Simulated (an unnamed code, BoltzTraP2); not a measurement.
# Band extrema and thermoelectric coefficients of BaTe, part 2 of 4

Wanted: the gap, valleys, effective masses and constant-relaxation-time transport of BaTe.

unnamed code; DFT LDA, scalar-relativistic, plane waves, PAW.

So far, gap on the ground-state mesh (eV): step 2 (a first look on a coarse mesh) 0.750; step 3 (relaxation, k-mesh 6×6×6) 0.531; step 4 (relaxing the structure, k-mesh 10×10×10) 0.538; step 5 (tight relaxation) 0.534. The relaxed cell has a = 4.115 Å (conventional setting).

### 6. Bands over the whole zone

A mesh of 16×16×16 points at fixed density shows where the extrema lie and feeds the interpolation.

The input, input.yaml:

```yaml
crystal:
  lattice:
    - [4.114948555, 0.0, 0.0]
    - [0.0, 4.114948555, 0.0]
    - [0.0, 0.0, 4.114948555]
  atoms:
    - { symbol: Ba, position: [0.0, 0.0, 0.0] }
    - { symbol: Te, position: [0.5, 0.5, 0.5] }
kpoints:
  mp_grid: { grid: [10, 10, 10] }
  band_path:
    path:
      - [[0.0, 0.0, 0.0], [0.0, 0.5, 0.0], [0.5, 0.5, 0.0], [0.0, 0.0, 0.0], [0.5, 0.5, 0.5], [0.0, 0.5, 0.0]]
      - [[0.5, 0.5, 0.5], [0.5, 0.5, 0.0]]
    npoints: 8
hamiltonian:
  xc: lda
scf:
  occupations: { method: gaussian, width: 0.01 }
  n_extra_bands: 8
output:
  eigenvalues: true
  boltztrap: { nscf_kmesh: [16, 16, 16] }
checkpoint:
  read: start.run
  write: ck
  compress: false
  write_wavefunctions: false
  write_every: 100000
```

The run is started by

```sh
$ dft run input.yaml --threads 2 --pin off --max-ram 5120MiB --backend cpu --events-out ev --progress --plain --runs-dir out
```

Numbers of over 12 decimals in the logs are rounded to 6 here.

What it wrote:

```text
[...]
Crystal: 2 atoms, lattice volume = 69.678 Å³
Basis set: ecut = 420 eV, 1357 PW (Γ)
Bands: 21, of which v1, the nominal top of the filled ones, is band 13 counted from 1 (12 counted from 0)
Symmetry: 48 space group operations
[...]
k-points: 56 of 1000
[...]
SCF iter   3: F=-12610.190734 eV  HF=-12610.190734 eV  |F-HF|=2.67e-9  |Δ(HF+E_count)|=   2.32e-9  Δρ=1.52e-6  dr2=2.54e-9  ethr=2.42e-11  ⟨swp⟩=1.0  Hψ=2656  notcnv=0
SCF 1 converged in 3 iterations: F = -12610.190734 eV  dr2 = 2.54e-9
[...]
NSCF: frozen V_eff on 50 k-points
[...]
SCF converged after 3 iterations
Free energy (F): -12610.190734 eV
[...]
Internal energy: -12610.190734 eV  (E = F + TS)
E sigma→0 (E₀):  -12610.190734 eV
Fermi energy:    9.670616 eV
[...]
--- Band table (eV; the first three rows and the last of 56) ---
  k-point 0: bands = [... 9 lower, -1.3274, 9.0764, 9.0764, 9.0764, 9.9378, 9.9378, 12.2440, 14.2924, ... 4 higher]
  k-point 1: bands = [... 9 lower, -1.2089, 8.4210, 9.0150, 9.0150, 9.9982, 10.4070, 12.7061, 14.2937, ... 4 higher]
  k-point 2: bands = [... 9 lower, -0.9277, 7.4213, 8.8561, 8.8561, 10.1721, 11.2237, 13.6553, 14.3689, ... 4 higher]
  k-point 55: bands = [... 9 lower, -0.2028, 6.1419, 6.1419, 6.1419, 14.4485, 14.4485, 14.4485, 16.4357, ... 4 higher]
```

The job ended after 8.3 s (2 threads of Arm Neoverse V1, shared host; peak memory 0.37 GiB; 16 s of CPU time).

Electronic bands along the path, in eV, zero at the Fermi level of the run; v1 is the highest filled band, c1 the lowest empty one:

```
    point     v3     v2     v1    c1    c2    c3    c4
        Γ  -0.59  -0.59  -0.59  0.27  0.27  2.57  4.62
  halfway  -2.72  -0.91  -0.91  0.62  2.07  4.46  4.79
        X  -3.98  -1.22  -1.22  1.15  3.92  5.06  5.07
  halfway  -3.27  -1.93  -0.83  1.39  3.31  3.49  4.03
        M  -2.38  -2.38  -0.27  0.60  2.42  2.72  2.72
  halfway  -2.75  -1.88  -0.85  1.42  2.96  3.00  3.43
        Γ  -0.59  -0.59  -0.59  0.27  0.27  2.57  4.62
  halfway  -2.27  -2.27  -2.11  2.43  2.43  3.31  4.79
        R  -3.53  -3.53  -3.53  4.78  4.78  4.78  6.76
  halfway  -3.08  -2.64  -1.50  2.27  2.42  2.95  5.72
        X  -3.98  -1.22  -1.22  1.15  3.92  5.06  5.07
jump to R  -3.53  -3.53  -3.53  4.78  4.78  4.78  6.76
  halfway  -3.01  -3.01  -2.32  2.09  3.64  3.64  4.99
        M  -2.38  -2.38  -0.27  0.60  2.42  2.72  2.72
```

The electronic bands as a text plot (rows in eV, shown from -4.0 to 5.0 only):

```
    4.8 |+++++   ++       +    ++++++   ++    ++      ++  +
    4.4 |   + ++  +++      +    ++ +++++     +  +       + ++
    4.0 |      ++++++      +   +      ++     +  ++      ++  + +
    3.7 |  +  +    +      +   +      +     ++    +    ++   + +
    3.3 | +         +      +++++        ++       +++  ++      ++
    2.9 |+   +       ++ ++++++  ++ ++     +++     ++++      +  ++
    2.6 |            +++++        +     +++       ++++          +
    2.2 |   +                 +                     +        +
    1.8 |                             ++             +
    1.4 |  +      +++      +++ +     +                ++      +
    1.1 | +   ++++   +    +   +                         ++     +
    0.7 |   ++        ++++     +++ ++                           +
    0.3 |+++                    +++
   -0.1 |
   -0.4 |            ******       *                             *
   -0.8 |****       *      ******* **
   -1.2 |    *******           *   ***               *****     *
   -1.5 | *       **          **     *              *   *     *
   -1.9 |           *      ***        **              **
   -2.3 |  *         ******   *         ***       ** *       *  *
   -2.7 |   *        *  *** **            ***       *       * **
   -3.0 |                  *               **    ****      ***
   -3.4 |    *     **                        *****   *    **
   -3.8 |     *****                                   ****
         Γ      X      M          Γ            R        X|R     M
```

On this path the gap is indirect, 0.53 eV, with the valence top at M and the conduction bottom at Γ. The least direct gap is 0.86 eV.

### 7. Effective masses

Central differences along 13 directions give the curvature at each extremum. Two step lengths are used, which the caption names.

input.yaml, the sections that differ from step 6:

```yaml
kpoints:
  mp_grid: { grid: [10, 10, 10] }
output:
  eigenvalues: true
  eigenstates:
    kpoints:
      - [0.0, 0.0, 0.0]
      - [0.005239315, 0.0, 0.0]
      - [0.0, 0.005239315, 0.0]
      - [0.0, 0.0, 0.005239315]
      - [0.003704755, 0.003704755, 0.0]
      - [0.003704755, -0.003704755, 0.0]
      - [0.003704755, 0.0, 0.003704755]
      - [0.003704755, 0.0, -0.003704755]
      [... 204 more points cut here ...]
# crystal, hamiltonian, scf, checkpoint: as in step 6
```

What it wrote:

```text
[...]
Crystal: 2 atoms, lattice volume = 69.678 Å³
Basis set: ecut = 420 eV, 1357 PW (Γ)
Bands: 21, of which v1, the nominal top of the filled ones, is band 13 counted from 1 (12 counted from 0)
Symmetry: 48 space group operations
[...]
k-points: 56 of 1000
[...]
SCF iter   3: F=-12610.190734 eV  HF=-12610.190734 eV  |F-HF|=2.67e-9  |Δ(HF+E_count)|=   2.32e-9  Δρ=1.52e-6  dr2=2.54e-9  ethr=2.42e-11  ⟨swp⟩=1.0  Hψ=2656  notcnv=0
SCF 1 converged in 3 iterations: F = -12610.190734 eV  dr2 = 2.54e-9
[...]
SCF converged after 3 iterations
Free energy (F): -12610.190734 eV
[...]
Internal energy: -12610.190734 eV  (E = F + TS)
E sigma→0 (E₀):  -12610.190734 eV
Fermi energy:    9.670616 eV
[...]
--- Band table (eV; the first three rows and the last of 56) ---
  k-point 0: bands = [... 9 lower, -1.3274, 9.0764, 9.0764, 9.0764, 9.9378, 9.9378, 12.2440, 14.2924, ... 4 higher]
  k-point 1: bands = [... 9 lower, -1.2089, 8.4210, 9.0150, 9.0150, 9.9982, 10.4070, 12.7061, 14.2937, ... 4 higher]
  k-point 2: bands = [... 9 lower, -0.9277, 7.4213, 8.8561, 8.8561, 10.1721, 11.2237, 13.6553, 14.3689, ... 4 higher]
  k-point 55: bands = [... 9 lower, -0.2028, 6.1419, 6.1419, 6.1419, 14.4485, 14.4485, 14.4485, 16.4357, ... 4 higher]
```

Run time: 9.1 s. Hardware: 2 threads; peak memory 0.4 GiB; 17 s of CPU time.

Numbers from this step:

- gap: 0.5344 eV
- least direct gap at the extrema: 0.8614 eV

Principal masses from central differences at 0.008 and 0.03 1/Å; none where several bands meet, where no mass tensor could be fitted or where the gap at the point is too small for a parabola. Band extrema:

```
      band  point  k1    k2    k3  valleys in the zone  degeneracy  E - E_VBM (eV)  direct gap there (eV)  m1 (m_e)  m2 (m_e)  m3 (m_e)  DOS mass of one valley (m_e)  conductivity mass (m_e)  non-parabolicity (1/eV)
conduction      Γ   0     0     0                    1           2          0.5344                 0.8614         -         -         -                             -                        -                        -
conduction      M   0  -0.5  -0.5                    3           1           0.867                  0.867     0.347     0.347     0.348                         0.348                    0.348                        -
   valence      M   0  -0.5  -0.5                    3           1               0                  0.867     0.118     0.603     0.603                          0.35                    0.255                     0.69
   valence      Γ   0     0     0                    1           3          -0.327                 0.8614         -         -         -                             -                        -                        -
```

Cartesian directions of the cell. Directional masses, by row:

```
      band  point  branch from the edge  offset from the edge (eV)  m along 100 (m_e)  m along 010 (m_e)  m along 001 (m_e)  m along 110 (m_e)  m along 101 (m_e)  m along 011 (m_e)  m along 111 (m_e)
conduction      Γ                     1                          0               1.46               1.46               1.46              0.368              0.368              0.368               0.21
conduction      Γ                     2                          0              0.113              0.113              0.113              0.147              0.147              0.147               0.21
conduction      M                     1                          0              0.348              0.347              0.347              0.348              0.348              0.347              0.348
   valence      M                     1                          0              0.118              0.603              0.603              0.198              0.198              0.603              0.255
   valence      Γ                     1                          0                1.4                1.4                1.4                1.4                1.4                1.4              0.264
   valence      Γ                     2                          0                1.4                1.4                1.4              0.188              0.188              0.188              0.264
   valence      Γ                     3                          0             0.0867             0.0867             0.0867              0.144              0.144              0.144              0.185
```

The band alignment (eV, zero at the valence-band maximum):

```
              energy (eV)
conduction Γ         0.53
conduction Γ         0.53
conduction M         0.87
   valence M         0.00
   valence Γ        -0.33
   valence Γ        -0.33
   valence Γ        -0.33
```

The refined gap is 0.534 eV, within a few meV of the value on the ground-state mesh. Spin–orbit coupling is left out, and with these heavy atoms it can move the edges and change the masses.

(Continued in part 3 of 4.)

[Launcher and loader lines and one remark on files are left out of these logs.]

[Logs are printed without paths, hosts, clocks, repeated set-up lines and the standing remarks that a program may print on its own settings, such as how far it seeks lower states.]

[Hosts, paths, dates, database ids (printed as entryN), source tags and the programs' standing remarks are cut or masked in the printed files.]
